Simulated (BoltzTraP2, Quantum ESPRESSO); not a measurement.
# Strain and the band edges of HfS2

What does a small strain do to the gap and valleys of HfS2?

Method: DFT PBE, scalar-relativistic, plane waves, PseudoDojo norm-conserving pseudopotentials, in Quantum ESPRESSO 7.5.

The experiments to compare with:

For HfS2, 1T layered (bulk crystal), “Stress-Tuned Optical Transitions in Layered 1T-MX2 (M=Hf, Zr, Sn; X=S, Se) Crystals” (2022, pmc:9565717) quotes earlier work: band gap (fundamental indirect gap, first of three quoted experimental values) 1.96 eV [Literature value, temperature not stated; other quoted experiments give 1.80 and 1.87 eV.].

Report form: the programs' logs are mostly left out.

## (1) The starting structure

Symmetry: P-3m1, No. 164, trigonal system. Conventional cell: a = 3.640 Å, b = 3.640 Å, c = 6.056 Å, α = 90.00°, β = 90.00°, γ = 120.00°. Nearest to Hf lie 6 S at 2.54 Å. Nearest to S lie 3 Hf at 2.54 Å. Farther neighbours and most contacts between anions are not listed.

## (2) Ground state

The self-consistent density of the unstrained cell, on which its band runs build.

Input file scf.in:

```
&CONTROL
  calculation = 'scf'
  prefix      = 'x'
  outdir      = './tmp'
  pseudo_dir  = './pseudo'
  tprnfor     = .true.
  tstress     = .true.
/
&SYSTEM
  ibrav       = 0
  nat         = 3
  ntyp        = 2
  ecutwfc     = 58.0
  occupations = 'fixed'
  nbnd        = 14
/
&ELECTRONS
  conv_thr         = 1.0d-12
  mixing_beta      = 0.7
  electron_maxstep = 100
/
ATOMIC_SPECIES
 Hf    178.4900  Hf.upf
 S      32.0600  S.upf
CELL_PARAMETERS angstrom
     3.639664000    0.000000000    0.000000000
    -1.819832000    3.152042000    0.000000000
     0.000000000    0.000000000    6.055562000
ATOMIC_POSITIONS crystal
 Hf     0.000000000   0.000000000   0.000000000
 S      0.666667000   0.333333000   0.763952000
 S      0.333333000   0.666667000   0.236048000
K_POINTS automatic
 9 9 6 0 0 0
```

Started as:

```console
$ OMP_NUM_THREADS=1 mpirun -n 8 pw.x -nk 8 -in scf.in > scf.out
```

The job ended after 23 s (8 MPI ranks of Arm Neoverse N1, shared host; peak memory 0.08 GiB; 3.1 min of CPU time).

This step gave:

```
free energy                  : -2138.6570 eV
energy per atom              : -712.8857 eV
volume per atom              : 23.16 Å³
pressure                     : 1.715 GPa
gap on the ground-state mesh : 1.232 eV
```

At this level the gap is 1.23 eV on the k-mesh of the self-consistent run, which can miss the band edges.

## (3) Effective masses

Central differences along 13 directions give the curvature at each extremum. Two step lengths are used, which the caption names.

Input file bands.in:

```
&CONTROL
  verbosity = 'high'
  calculation = 'bands'
  prefix      = 'x'
  outdir      = './tmp'
  pseudo_dir  = './pseudo'
/
&SYSTEM
  nbnd = 21
  ibrav       = 0
  nat         = 3
  ntyp        = 2
  ecutwfc     = 58.0
  occupations = 'fixed'
/
&ELECTRONS
  diago_full_acc = .true.
  diago_thr_init = 1.0d-9
  conv_thr         = 1.0d-12
  mixing_beta      = 0.7
  electron_maxstep = 100
/
ATOMIC_SPECIES
 Hf    178.4900  Hf.upf
 S      32.0600  S.upf
CELL_PARAMETERS angstrom
     3.639664000    0.000000000    0.000000000
    -1.819832000    3.152042000    0.000000000
     0.000000000    0.000000000    6.055562000
ATOMIC_POSITIONS crystal
 Hf     0.000000000   0.000000000   0.000000000
 S      0.666667000   0.333333000   0.763952000
 S      0.333333000   0.666667000   0.236048000
K_POINTS crystal
 159
   0.000000000 -0.500000000 -0.500000000 1
   0.023170821 -0.511585410 -0.500000000 1
   0.000000000 -0.479933477 -0.500000000 1
   0.000000000 -0.500000000 -0.461449095 1
   0.016384244 -0.494002948 -0.500000000 1
   0.016384244 -0.522381296 -0.500000000 1
   0.016384244 -0.508192122 -0.472740394 1
   0.016384244 -0.508192122 -0.527259606 1
      [... 151 more points cut here ...]
```

Started as:

```console
$ OMP_NUM_THREADS=1 mpirun -n 8 pw.x -nk 8 -in bands.in > bands.out
```

Run time: 37 s. Hardware: 8 MPI ranks; peak memory 0.08 GiB.

This step gave:

```yaml
gap: 1.206 eV
least_direct_gap_at_the_extrema: 2.058 eV
```

Principal masses from central differences at 0.008 and 0.03 1/Å; none where several bands meet, where no mass tensor could be fitted or where the gap at the point is too small for a parabola; 0.04 and 0.08 1/Å away from Γ, where the plane-wave count jumps with k. Band extrema:

| band | point | k1 | k2 | k3 | valleys in the zone | degeneracy | E - E_VBM (eV) | direct gap there (eV) | m1 (m_e) | m2 (m_e) | m3 (m_e) | DOS mass of one valley (m_e) | conductivity mass (m_e) | non-parabolicity (1/eV) |
| --- | --- | --- | --- | --- | --- | --- | --- | --- | --- | --- | --- | --- | --- | --- |
| conduction | L | 0 | 0.5 | -0.5 | 3 | 1 | 1.206 | 2.108 | 0.261 | 1.3 | 3.18 | 1.03 | 0.61 | - |
| conduction | A | 0 | 0 | -0.5 | 1 | 2 | 2.019 | 2.146 | - | - | - | - | - | - |
| valence | (0,0.12,0.01) | 0 | 0.1181 | 0.0084 | 6 | 1 | 0 | 2.058 | - | - | - | - | - | - |

The refined gap is 1.206 eV, 26 meV under the value on the ground-state mesh, which misses an extremum. Spin–orbit coupling is left out, and with these heavy atoms it can move the edges and change the masses.

## (4) Ground state of the strained cell: uniform, +1 %

Uniform scaling of the cell gives the volume potentials and the stiffness against it.

The cell differs from the one that the last finished run ended in (a 3.640 → 3.676 Å, b 3.640 → 3.676 Å, c 6.056 → 6.116 Å).

Input file relax.in:

```
&CONTROL
  calculation   = 'relax'
  prefix        = 'x'
  outdir        = './tmp'
  pseudo_dir    = './pseudo'
  tprnfor       = .true.
  tstress       = .true.
  forc_conv_thr = 2.0d-05
  etot_conv_thr = 1.0d-07
  nstep         = 40
/
&SYSTEM
  ibrav       = 0
  nat         = 3
  ntyp        = 2
  ecutwfc     = 58.0
  occupations = 'fixed'
  nbnd        = 14
/
&ELECTRONS
  conv_thr         = 1.0d-10
  mixing_beta      = 0.7
  electron_maxstep = 100
/
&IONS
/
ATOMIC_SPECIES
 Hf    178.4900  Hf.upf
 S      32.0600  S.upf
CELL_PARAMETERS angstrom
     3.676060640    0.000000000    0.000000000
    -1.838030320    3.183562420    0.000000000
     0.000000000    0.000000000    6.116117620
ATOMIC_POSITIONS crystal
 Hf     0.000000000   0.000000000   0.000000000
 S      0.666667000   0.333333000   0.763952000
 S      0.333333000   0.666667000   0.236048000
K_POINTS automatic
 9 9 4 0 0 0
```

Started as:

```console
$ OMP_NUM_THREADS=1 mpirun -n 8 pw.x -nk 8 -in relax.in > relax.out
```

The job ended after 64 s (8 MPI ranks; peak memory 0.17 GiB).

Relaxation path:

| step | energy less that of the first step (eV) | largest force (eV/Å) |
| --- | --- | --- |
| 1 | 0.0000 | 0.1576 |
| 2 | -0.0009 | 0.1203 |
| 3 | -0.0016 | 0.0792 |
| 4 | -0.0021 | 0.0174 |
| 5 | -0.0022 | 0.0001 |
| 6 | -0.0022 | 0.0000 |

The atoms that moved most (Å):

| atom | dx | dy | dz | length |
| --- | --- | --- | --- | --- |
| S2 | 0.000 | 0.000 | 0.014 | 0.014 |
| S3 | 0.000 | 0.000 | -0.014 | 0.014 |

Final coordinates:

```cif
data_structure
_symmetry_space_group_name_H-M 'P 1'
_symmetry_Int_Tables_number 1
_cell_length_a 3.6761
_cell_length_b 3.6761
_cell_length_c 6.1161
_cell_angle_alpha 90.000
_cell_angle_beta 90.000
_cell_angle_gamma 120.000
_cell_volume 71.58
loop_
_atom_site_label
_atom_site_type_symbol
_atom_site_fract_x
_atom_site_fract_y
_atom_site_fract_z
_atom_site_occupancy
Hf1 Hf 0.00000 0.00000 0.00000 1
S2 S 0.66667 0.33333 0.76619 1
S3 S 0.33333 0.66667 0.23381 1
```

The relaxation ends 0.7 meV an atom lower, with a largest force of 3.5e-5 eV/Å.

## (5) Strained cell: uniform, +1 %

The levels at the band extrema in this cell.

Input file bands.in:

```
&CONTROL
  verbosity = 'high'
  calculation   = 'bands'
  prefix        = 'x'
  outdir        = './tmp'
  pseudo_dir    = './pseudo'
/
&SYSTEM
  nbnd = 18
  ibrav       = 0
  nat         = 3
  ntyp        = 2
  ecutwfc     = 58.0
  occupations = 'fixed'
/
&ELECTRONS
  diago_full_acc = .true.
  diago_thr_init = 1.0d-9
  conv_thr         = 1.0d-10
  mixing_beta      = 0.7
  electron_maxstep = 100
/
ATOMIC_SPECIES
 Hf    178.4900  Hf.upf
 S      32.0600  S.upf
CELL_PARAMETERS angstrom
     3.676060640    0.000000000    0.000000000
    -1.838030320    3.183562420    0.000000000
     0.000000000    0.000000000    6.116117620
ATOMIC_POSITIONS crystal
 Hf     0.000000000   0.000000000   0.000000000
 S      0.666667000   0.333333000   0.766187591
 S      0.333333000   0.666667000   0.233812409
K_POINTS crystal
 6
   0.500000000  0.500000000  0.500000000 1
   0.000000000  0.500000000  0.500000000 1
   0.500000000  0.000000000  0.500000000 1
  -0.118123812  0.118123812 -0.008365366 1
   0.000000000 -0.118123812 -0.008365366 1
  -0.118123812  0.000000000  0.008365366 1
```

Started as:

```console
$ OMP_NUM_THREADS=1 mpirun -n 8 pw.x -nk 8 -in bands.in > bands.out
```

The job ended after 2.5 s (8 MPI ranks; peak memory 0.17 GiB).

From the highest filled level of the list; bands 1 to 12 are filled. Levels at the listed points:

| k1 | k2 | k3 | band 10 (eV) | band 11 (eV) | band 12 (eV) | band 13 (eV) | band 14 (eV) | band 15 (eV) |
| --- | --- | --- | --- | --- | --- | --- | --- | --- |
| 0.5 | 0.5 | 0.5 | -2.176 | -1.076 | -0.8884 | 1.264 | 3.969 | 3.994 |
| 0 | 0.5 | 0.5 | -2.176 | -1.076 | -0.8883 | 1.264 | 3.969 | 3.994 |
| 0.5 | 0 | 0.5 | -2.176 | -1.076 | -0.8883 | 1.264 | 3.969 | 3.994 |
| -0.1181 | 0.1181 | -0.0084 | -0.9615 | -0.4068 | 0 | 2.05 | 2.466 | 2.981 |
| 0 | -0.1181 | -0.0084 | -0.9615 | -0.4068 | 0 | 2.05 | 2.466 | 2.981 |
| -0.1181 | 0 | 0.0084 | -0.9615 | -0.4068 | 0 | 2.05 | 2.466 | 2.981 |

## (6) Ground state of the strained cell: uniform, -1 %

The opposite sign, so that central differences cancel the even orders.

The cell differs from the one that the last finished run ended in (a 3.676 → 3.603 Å, b 3.676 → 3.603 Å, c 6.116 → 5.995 Å).

Changes to relax.in since step 4:

```diff
@@ -30,5 +30,5 @@
 CELL_PARAMETERS angstrom
-     3.676060640    0.000000000    0.000000000
-    -1.838030320    3.183562420    0.000000000
-     0.000000000    0.000000000    6.116117620
+     3.603267360    0.000000000    0.000000000
+    -1.801633680    3.120521580    0.000000000
+     0.000000000    0.000000000    5.995006380
 ATOMIC_POSITIONS crystal
```

Started as:

```console
$ OMP_NUM_THREADS=1 mpirun -n 8 pw.x -nk 8 -in relax.in > relax.out
```

Wall time 63 s (8 MPI ranks); peak memory 0.17 GiB.

Step by step:

| step | energy less that of the first step (eV) | largest force (eV/Å) |
| --- | --- | --- |
| 1 | 0.0000 | 0.5856 |
| 2 | -0.0122 | 0.4289 |
| 3 | -0.0213 | 0.2583 |
| 4 | -0.0266 | 0.0058 |
| 5 | -0.0266 | 0.0001 |
| 6 | -0.0266 | 0.0001 |

The atoms that moved most (Å):

| atom | dx | dy | dz | length |
| --- | --- | --- | --- | --- |
| S3 | 0.000 | 0.000 | 0.046 | 0.046 |
| S2 | 0.000 | 0.000 | -0.046 | 0.046 |

The relaxed structure:

```
CELL_PARAMETERS angstrom
3.60327 0.00000 0.00000
-1.80163 3.12052 0.00000
0.00000 0.00000 5.99501
ATOMIC_POSITIONS crystal
Hf 0.00000 0.00000 0.00000
S 0.66667 0.33333 0.75634
S 0.33333 0.66667 0.24366
```

The relaxation ends 8.9 meV an atom lower, with a largest force of 5.4e-5 eV/Å.

## (7) Strained cell: uniform, -1 %

Changes to bands.in since step 5:

```diff
@@ -26,9 +26,9 @@
 CELL_PARAMETERS angstrom
-     3.676060640    0.000000000    0.000000000
-    -1.838030320    3.183562420    0.000000000
-     0.000000000    0.000000000    6.116117620
+     3.603267360    0.000000000    0.000000000
+    -1.801633680    3.120521580    0.000000000
+     0.000000000    0.000000000    5.995006380
 ATOMIC_POSITIONS crystal
  Hf     0.000000000   0.000000000   0.000000000
- S      0.666667000   0.333333000   0.766187591
- S      0.333333000   0.666667000   0.233812409
+ S      0.666667000   0.333333000   0.756336225
+ S      0.333333000   0.666667000   0.243663775
 K_POINTS crystal
```

Started as:

```console
$ OMP_NUM_THREADS=1 mpirun -n 8 pw.x -nk 8 -in bands.in > bands.out
```

Elapsed: 2.5 s, on 8 MPI ranks; peak memory 0.17 GiB; 20 s of CPU time.

From the highest filled level of the list; bands 1 to 12 are filled. Levels at the listed points:

| k1 | k2 | k3 | band 10 (eV) | band 11 (eV) | band 12 (eV) | band 13 (eV) | band 14 (eV) | band 15 (eV) |
| --- | --- | --- | --- | --- | --- | --- | --- | --- |
| 0.5 | 0.5 | 0.5 | -2.364 | -0.9747 | -0.9037 | 1.071 | 4.205 | 4.34 |
| 0 | 0.5 | 0.5 | -2.364 | -0.9747 | -0.9037 | 1.071 | 4.205 | 4.34 |
| 0.5 | 0 | 0.5 | -2.364 | -0.9747 | -0.9037 | 1.071 | 4.205 | 4.34 |
| -0.1181 | 0.1181 | -0.0084 | -0.944 | -0.3519 | 0 | 2.052 | 2.53 | 2.865 |
| 0 | -0.1181 | -0.0084 | -0.944 | -0.3519 | 0 | 2.052 | 2.53 | 2.865 |
| -0.1181 | 0 | 0.0084 | -0.944 | -0.3519 | 0 | 2.052 | 2.53 | 2.865 |

## (8) Ground state of the strained cell: along x, +1 %

A stretch along x gives the potentials and stresses for that axis.

The cell differs from the one that the last finished run ended in (a 3.603 → 3.676 Å, b 3.603 → 3.649 Å, c 5.995 → 6.056 Å, γ 120.0 → 120.2°).

Changes to relax.in since step 6:

```diff
@@ -30,5 +30,5 @@
 CELL_PARAMETERS angstrom
-     3.603267360    0.000000000    0.000000000
-    -1.801633680    3.120521580    0.000000000
-     0.000000000    0.000000000    5.995006380
+     3.676060640    0.000000000    0.000000000
+    -1.838030320    3.152042000    0.000000000
+     0.000000000    0.000000000    6.055562000
 ATOMIC_POSITIONS crystal
```

Started as:

```console
$ OMP_NUM_THREADS=1 mpirun -n 8 pw.x -nk 8 -in relax.in > relax.out
```

Elapsed: 2.7 min, on 8 MPI ranks; peak memory 0.17 GiB; 22 min of CPU time.

Step by step:

| step | energy less that of the first step (eV) | largest force (eV/Å) |
| --- | --- | --- |
| 1 | 0.0000 | 0.1028 |
| 2 | -0.0004 | 0.0784 |
| 3 | -0.0007 | 0.0518 |
| 4 | -0.0009 | 0.0139 |
| 5 | -0.0009 | 0.0066 |
| 6 | -0.0009 | 0.0055 |
| 7 | -0.0009 | 0.0040 |
| 8 | -0.0009 | 0.0015 |
| 9 | -0.0009 | 0.0001 |

The relaxed structure:

```
CELL_PARAMETERS angstrom
3.67606 0.00000 0.00000
-1.83803 3.15204 0.00000
0.00000 0.00000 6.05556
ATOMIC_POSITIONS crystal
Hf 0.00000 0.00000 0.00000
S 0.66596 0.33193 0.76262
S 0.33404 0.66807 0.23738
```

The relaxation ends 0.3 meV an atom lower, with a largest force of 5.9e-5 eV/Å.

## (9) Strained cell: along x, +1 %

Changes to bands.in since step 7:

```diff
@@ -26,9 +26,9 @@
 CELL_PARAMETERS angstrom
-     3.603267360    0.000000000    0.000000000
-    -1.801633680    3.120521580    0.000000000
-     0.000000000    0.000000000    5.995006380
+     3.676060640    0.000000000    0.000000000
+    -1.838030320    3.152042000    0.000000000
+     0.000000000    0.000000000    6.055562000
 ATOMIC_POSITIONS crystal
  Hf     0.000000000   0.000000000   0.000000000
- S      0.666667000   0.333333000   0.756336225
- S      0.333333000   0.666667000   0.243663775
+ S      0.665963740   0.331926480   0.762619446
+ S      0.334036260   0.668073520   0.237380554
 K_POINTS crystal
```

Started as:

```console
$ OMP_NUM_THREADS=1 mpirun -n 8 pw.x -nk 8 -in bands.in > bands.out
```

Wall time 2.6 s (8 MPI ranks); peak memory 0.17 GiB.

From the highest filled level of the list; bands 1 to 12 are filled. Levels at the listed points:

| k1 | k2 | k3 | band 10 (eV) | band 11 (eV) | band 12 (eV) | band 13 (eV) | band 14 (eV) | band 15 (eV) |
| --- | --- | --- | --- | --- | --- | --- | --- | --- |
| 0.5 | 0.5 | 0.5 | -2.236 | -1.045 | -0.9071 | 1.191 | 3.955 | 4.09 |
| 0 | 0.5 | 0.5 | -2.245 | -1.115 | -0.8838 | 1.211 | 4.023 | 4.079 |
| 0.5 | 0 | 0.5 | -2.236 | -1.045 | -0.9071 | 1.191 | 3.955 | 4.09 |
| -0.1181 | 0.1181 | -0.0084 | -0.9924 | -0.3951 | -0.0056 | 2.019 | 2.478 | 2.94 |
| 0 | -0.1181 | -0.0084 | -0.95 | -0.4496 | 0 | 2.056 | 2.43 | 2.929 |
| -0.1181 | 0 | 0.0084 | -0.9924 | -0.3951 | -0.0056 | 2.019 | 2.478 | 2.94 |

## (10) Ground state of the strained cell: along x, -1 %

The same strain reversed: the difference of the two runs gives the linear term.

The cell differs from the one that the last finished run ended in (a 3.676 → 3.603 Å, b 3.649 → 3.631 Å, γ 120.2 → 119.8°).

Changes to relax.in since step 8:

```diff
@@ -30,4 +30,4 @@
 CELL_PARAMETERS angstrom
-     3.676060640    0.000000000    0.000000000
-    -1.838030320    3.152042000    0.000000000
+     3.603267360    0.000000000    0.000000000
+    -1.801633680    3.152042000    0.000000000
      0.000000000    0.000000000    6.055562000
```

Started as:

```console
$ OMP_NUM_THREADS=1 mpirun -n 8 pw.x -nk 8 -in relax.in > relax.out
```

It took 2.7 min on 8 MPI ranks; peak memory 0.17 GiB.

Step by step:

| step | energy less that of the first step (eV) | largest force (eV/Å) |
| --- | --- | --- |
| 1 | 0.0000 | 0.3062 |
| 2 | -0.0034 | 0.2274 |
| 3 | -0.0059 | 0.1415 |
| 4 | -0.0075 | 0.0154 |
| 5 | -0.0075 | 0.0066 |
| 6 | -0.0075 | 0.0055 |
| 7 | -0.0076 | 0.0041 |
| 8 | -0.0076 | 0.0020 |
| 9 | -0.0076 | 0.0000 |

The atoms that moved most (Å):

| atom | dx | dy | dz | length |
| --- | --- | --- | --- | --- |
| S3 | 0.000 | -0.005 | 0.024 | 0.025 |
| S2 | 0.000 | 0.005 | -0.024 | 0.025 |

Final coordinates:

```
CELL_PARAMETERS angstrom
3.60327 0.00000 0.00000
-1.80163 3.15204 0.00000
0.00000 0.00000 6.05556
ATOMIC_POSITIONS crystal
Hf 0.00000 0.00000 0.00000
S 0.66740 0.33479 0.75993
S 0.33260 0.66521 0.24007
```

The relaxation ends 2.5 meV an atom lower, with a largest force of 2.4e-5 eV/Å.

## (11) Strained cell: along x, -1 %

Changes to bands.in since step 9:

```diff
@@ -26,4 +26,4 @@
 CELL_PARAMETERS angstrom
-     3.676060640    0.000000000    0.000000000
-    -1.838030320    3.152042000    0.000000000
+     3.603267360    0.000000000    0.000000000
+    -1.801633680    3.152042000    0.000000000
      0.000000000    0.000000000    6.055562000
@@ -31,4 +31,4 @@
  Hf     0.000000000   0.000000000   0.000000000
- S      0.665963740   0.331926480   0.762619446
- S      0.334036260   0.668073520   0.237380554
+ S      0.667396416   0.334791831   0.759925291
+ S      0.332603584   0.665208169   0.240074709
 K_POINTS crystal
```

Started as:

```console
$ OMP_NUM_THREADS=1 mpirun -n 8 pw.x -nk 8 -in bands.in > bands.out
```

Run time: 2.5 s. Hardware: 8 MPI ranks; peak memory 0.17 GiB.

From the highest filled level of the list; bands 1 to 12 are filled. Levels at the listed points:

| k1 | k2 | k3 | band 10 (eV) | band 11 (eV) | band 12 (eV) | band 13 (eV) | band 14 (eV) | band 15 (eV) |
| --- | --- | --- | --- | --- | --- | --- | --- | --- |
| 0.5 | 0.5 | 0.5 | -2.302 | -1.011 | -0.8933 | 1.146 | 4.139 | 4.311 |
| 0 | 0.5 | 0.5 | -2.297 | -0.9373 | -0.917 | 1.123 | 4.145 | 4.245 |
| 0.5 | 0 | 0.5 | -2.302 | -1.011 | -0.8933 | 1.146 | 4.139 | 4.311 |
| -0.1181 | 0.1181 | -0.0084 | -0.9166 | -0.3684 | 0 | 2.082 | 2.513 | 2.908 |
| 0 | -0.1181 | -0.0084 | -0.9611 | -0.3112 | -0.0063 | 2.041 | 2.566 | 2.92 |
| -0.1181 | 0 | 0.0084 | -0.9166 | -0.3684 | 0 | 2.082 | 2.513 | 2.908 |

## (12) Ground state of the strained cell: along z, +1 %

A stretch along z gives the potentials and stresses for that axis.

The cell differs from the one that the last finished run ended in (a 3.603 → 3.640 Å, b 3.631 → 3.640 Å, c 6.056 → 6.116 Å, γ 119.8 → 120.0°).

Changes to relax.in since step 10:

```diff
@@ -30,5 +30,5 @@
 CELL_PARAMETERS angstrom
-     3.603267360    0.000000000    0.000000000
-    -1.801633680    3.152042000    0.000000000
-     0.000000000    0.000000000    6.055562000
+     3.639664000    0.000000000    0.000000000
+    -1.819832000    3.152042000    0.000000000
+     0.000000000    0.000000000    6.116117620
 ATOMIC_POSITIONS crystal
```

Started as:

```console
$ OMP_NUM_THREADS=1 mpirun -n 8 pw.x -nk 8 -in relax.in > relax.out
```

The job ended after 56 s (8 MPI ranks; peak memory 0.17 GiB).

## (13) Strained cell: along z, +1 %

Changes to bands.in since step 11:

```diff
@@ -26,9 +26,9 @@
 CELL_PARAMETERS angstrom
-     3.603267360    0.000000000    0.000000000
-    -1.801633680    3.152042000    0.000000000
-     0.000000000    0.000000000    6.055562000
+     3.639664000    0.000000000    0.000000000
+    -1.819832000    3.152042000    0.000000000
+     0.000000000    0.000000000    6.116117620
 ATOMIC_POSITIONS crystal
  Hf     0.000000000   0.000000000   0.000000000
- S      0.667396416   0.334791831   0.759925291
- S      0.332603584   0.665208169   0.240074709
+ S      0.666667000   0.333333000   0.763491756
+ S      0.333333000   0.666667000   0.236508244
 K_POINTS crystal
```

Started as:

```console
$ OMP_NUM_THREADS=1 mpirun -n 8 pw.x -nk 8 -in bands.in > bands.out
```

Wall time 2.5 s (8 MPI ranks); peak memory 0.17 GiB; 19 s of CPU time.

From the highest filled level of the list; bands 1 to 12 are filled. Levels at the listed points:

| k1 | k2 | k3 | band 10 (eV) | band 11 (eV) | band 12 (eV) | band 13 (eV) | band 14 (eV) | band 15 (eV) |
| --- | --- | --- | --- | --- | --- | --- | --- | --- |
| 0.5 | 0.5 | 0.5 | -2.236 | -0.9958 | -0.8931 | 1.207 | 4.122 | 4.2 |
| 0 | 0.5 | 0.5 | -2.236 | -0.9958 | -0.8931 | 1.207 | 4.122 | 4.2 |
| 0.5 | 0 | 0.5 | -2.236 | -0.9958 | -0.8931 | 1.207 | 4.122 | 4.2 |
| -0.1181 | 0.1181 | -0.0084 | -0.9164 | -0.345 | 0 | 2.087 | 2.534 | 2.96 |
| 0 | -0.1181 | -0.0084 | -0.9164 | -0.345 | 0 | 2.087 | 2.534 | 2.96 |
| -0.1181 | 0 | 0.0084 | -0.9164 | -0.345 | 0 | 2.087 | 2.534 | 2.96 |

(Continued in part 2 of 2.)

[Launcher and loader lines and one remark on files are left out of these logs.]

[Logs are printed without paths, hosts, clocks, repeated set-up lines and the standing remarks that a program may print on its own settings, such as how far it seeks lower states.]

[Hosts, paths, dates, database ids (printed as entryN), source tags and the programs' standing remarks are cut or masked in the printed files.]
